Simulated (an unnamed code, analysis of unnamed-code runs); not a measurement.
# Migration in CsBr (Pm-3m): Hg_Cs exchanging with V_Cs, charge 0, part 2 of 2

Aim: the barrier of one jump in CsBr (Pm-3m) at charge 0: Hg_Cs exchanging with V_Cs. The model is a cell of 54 host atoms with 1 site emptied and Hg put on another atom's site; Hg is the atom that moves.

unnamed code; plane-wave PAW DFT, PBEsol; relaxation of all atoms of a defect supercell; PAW set soft_1.

So far: Starting point; Relaxation of the start point, charge 0.

## 3. Relaxation of the end point, charge 0

The end point is relaxed in the same cell and settings, so that the two energies compare. Atoms more than 3.2 Å from the middle of the hop start where the first relaxation left them, the nearer ones on or close to their ideal places, with small random displacements.

Contents of q0.end/input.yaml:

```yaml
crystal:
  lattice:
    - [12.72793179, 0.0, 0.0]
    - [0.0, 12.72793179, 0.0]
    - [0.0, 0.0, 12.72793179]
  atoms:
    - { symbol: Cs, position: [2.27e-05, 0.00058266, 0.00058333] }
    - { symbol: Br, position: [0.16923263, 0.16677597, 0.1667807] }
[... 25 atom lines left out ...]
    - { symbol: Br, position: [0.5, 0.5, 0.5] }
    - { symbol: Cs, position: [0.32462571, 0.33910855, 0.66658252] }
    - { symbol: Br, position: [0.5, 0.5, 0.83333333] }
    - { symbol: Cs, position: [0.32463348, 0.66695411, -0.00553919] }
[... 1 atom line left out ...]
    - { symbol: Cs, position: [0.32462547, 0.66658195, 0.3391012] }
    - { symbol: Br, position: [0.5, 0.83333333, 0.5] }
    - { symbol: Hg, position: [0.666667, 0.666667, 0.666667] }
    - { symbol: Br, position: [0.5, 0.83333333, 0.83333333] }
[... 4 atom lines left out ...]
    - { symbol: Cs, position: [0.67522349, -0.00550701, 0.66693754] }
[... 5 atom lines left out ...]
    - { symbol: Cs, position: [0.67520056, 0.3390543, 0.66658269] }
[... 1 atom line left out ...]
    - { symbol: Cs, position: [0.67521645, 0.66693487, -0.00551318] }
[... 1 atom line left out ...]
    - { symbol: Cs, position: [0.67520706, 0.66658256, 0.33905195] }
[... 1 atom line left out ...]
    - { symbol: Br, position: [0.83581509, 0.83916176, 0.83916645] }
basis:
  ecutwfc: 420
  xc_grid: 2
hamiltonian:
  xc: pbesol
  pseudopotentials: { kind: paw, paw: { folder: soft_1 }, xc_functional: pbe }
kpoints:
  mp_grid: { grid: [1, 1, 1], shift: [0.25, 0.25, 0.25] }
scf:
  occupations: { method: fixed }
  max_iter: 120
output:
  forces: true
relax:
  f_tol: 0.02
  max_steps: 70
  random_displacement: { amplitude: 0.01, seed: 4984 }
```

On the command line:

```bash
dft run input.yaml --threads 4 --pin off --max-ram 8478MiB --backend cpu --events-out ev --progress --plain --runs-dir out
```

Numbers of over 12 decimals in the logs are rounded to 6 here.

The program printed:

```text
[...]
Crystal: 53 atoms, lattice volume = 2061.928 Å³
Basis set: ecut = 420 eV, 40339 PW (Γ), exchange–correlation on 180×180×180 points (8 copies of the dense FFT grid, shifted against one another)
Bands: 270, of which v1, the nominal top of the filled ones, is band 217 counted from 1 (216 counted from 0)
Symmetry: 1 space group operations
k-points: 1
[...]
SCF iter   1: F=—  HF=-227308.985816 eV  |F-HF|=—  |Δ(HF+E_count)|=         —  Δρ=2.95e-2  dr2=5.40e1  ethr=3.10e-3  ⟨swp⟩=6.0  Hψ=795  notcnv=0  defer=51
[...]
SCF iter  12: F=-227290.590502 eV  HF=-227290.590502 eV  |F-HF|=8.32e-7  |Δ(HF+E_count)|=   1.25e-5  Δρ=5.68e-6  dr2=1.39e-6  ethr=2.30e-9  ⟨swp⟩=4.0  Hψ=865  notcnv=0
SCF 1 converged in 12 iterations: F = -227290.590502 eV  dr2 = 1.39e-6
[...]
[... 2 atoms left out ...]
  max |Σ_I F_I| component: 1.22e-4 eV/Å
--- Relaxed structure (13 steps of the walk, 13 accepted, 0 SCFs on fresh bases) ---
  F+E_penalty+E_count = -227293.03407660 eV   max|allowed force component| = 3.074e-3 eV/Å
  atoms:
    - { symbol: Cs, position: [0.003168, 0.000523, 0.000511] }
    - { symbol: Br, position: [0.172328, 0.166734, 0.166698] }
    [... 25 atoms left out ...]
    - { symbol: Br, position: [0.503098, 0.515849, 0.515850] }
    - { symbol: Cs, position: [0.327954, 0.339009, 0.666455] }
    - { symbol: Br, position: [0.503158, 0.517478, 0.815894] }
    [... 2 atoms left out ...]
    - { symbol: Cs, position: [0.327956, 0.666472, 0.339005] }
    - { symbol: Br, position: [0.503153, 0.815883, 0.517487] }
    - { symbol: Hg, position: [0.502953, 0.666688, 0.666693] }
    - { symbol: Br, position: [0.503161, 0.817537, 0.817529] }
    [... 10 atoms left out ...]
    - { symbol: Cs, position: [0.678412, 0.338991, 0.666450] }
    [... 1 atom left out ...]
    - { symbol: Cs, position: [0.678444, 0.666911, -0.005655] }
    [... 1 atom left out ...]
    - { symbol: Cs, position: [0.678418, 0.666468, 0.339001] }
    [... 2 atoms left out ...]
[key lines of the parts left out:]
SCF converged after 6 iterations
Free energy (F): -227293.034077 eV
Fermi energy:    3.124515 eV
```

Wall time 3.7 min (4 threads of Arm Neoverse V2, shared host); peak memory 2.9 GiB; 14 min of CPU time.

Relaxation path:

| step | energy less that of the first step (eV) | largest force component (eV/Å) |
| --- | --- | --- |
| 1 | 0.0000 | 0.5336 |
| 2 | -0.5388 | 0.4878 |
| 3 | -0.9472 | 0.6532 |
| 4 | -1.2819 | 0.8338 |
| 5 | -1.5714 | 0.8487 |
| 6 | -1.7973 | 0.7373 |
| 7 | -1.9929 | 0.6103 |
| 8 | -2.1631 | 0.4842 |
| 9 | -2.2966 | 0.3594 |
| 10 | -2.3875 | 0.2234 |
| 11 | -2.4343 | 0.0952 |
| 12 | -2.4414 | 0.0439 |
| 13 | -2.4436 | 0.0031 |

The atoms that moved most (Å, from the sites as typed, ahead of the random displacement):

```csv
atom,dx,dy,dz,length
Hg35,-2.084,0.001,0.001,2.084
Br34,0.040,-0.221,0.224,0.317
Br30,0.040,0.223,-0.221,0.317
Br28,0.039,0.202,0.203,0.289
Br36,0.040,-0.200,-0.200,0.286
Cs33,0.042,-0.001,0.000,0.042
Cs29,0.042,-0.001,-0.001,0.042
Cs23,0.041,-0.001,0.000,0.041
```

Neighbours of Hg35 at the end:

| atom | distance (Å) |
| --- | --- |
| Br34 | 2.686 |
| Br30 | 2.686 |
| Br28 | 2.715 |
| Br36 | 2.715 |
| Cs31 | 4.728 |
| Cs29 | 4.728 |
| Cs33 | 4.728 |
| Cs23 | 4.728 |
| Cs49 | 4.731 |
| Cs41 | 4.731 |
| Cs51 | 4.731 |
| Cs47 | 4.731 |

Numbers from this step:

```yaml
free_energy: -227293.0341 eV
r_m_s_move_of_the_farther_half_of_the_atoms: 0.01741 Å
largest_move_from_the_ideal_geometry_of_this_structure_a_common_shift_of_the_far_atoms_taken_out: 2.115 Å
```

The relaxation gained 2.444 eV and ended with a largest force component of 0.0031 eV/Å. The end lies within 1 meV of the start.

## 4. No path, charge 0

Analysis of the runs above: comparison of two relaxed ends, PBEsol; PAW set soft_1.

It gives:

| Property | Result |
| --- | --- |
| outcome | both ends relax to one structure |
| largest difference | 0.003739 Å |
| energy difference | -2.16e-5 eV |

## 5. What came out

| Item | Value |
| --- | --- |
| outcome | both ends relax to one structure |

Start and end relaxed into one structure, so no band was run. The largest move in the relaxations was 2.1 Å. This doesn't show that a second stable place is lacking: the end was set up from the relaxed start, and an atom can slide across on the way. Keep in mind: one k-point off the zone centre stands for the whole zone; spin–orbit coupling, which can matter with heavy atoms, is left out.

[Logs are printed without paths, hosts, clocks, repeated set-up lines and the standing remarks that a program may print on its own settings, such as how far it seeks lower states.]

[Hosts, paths, dates, database ids (printed as entryN), source tags and the programs' standing remarks are cut or masked in the printed files.]
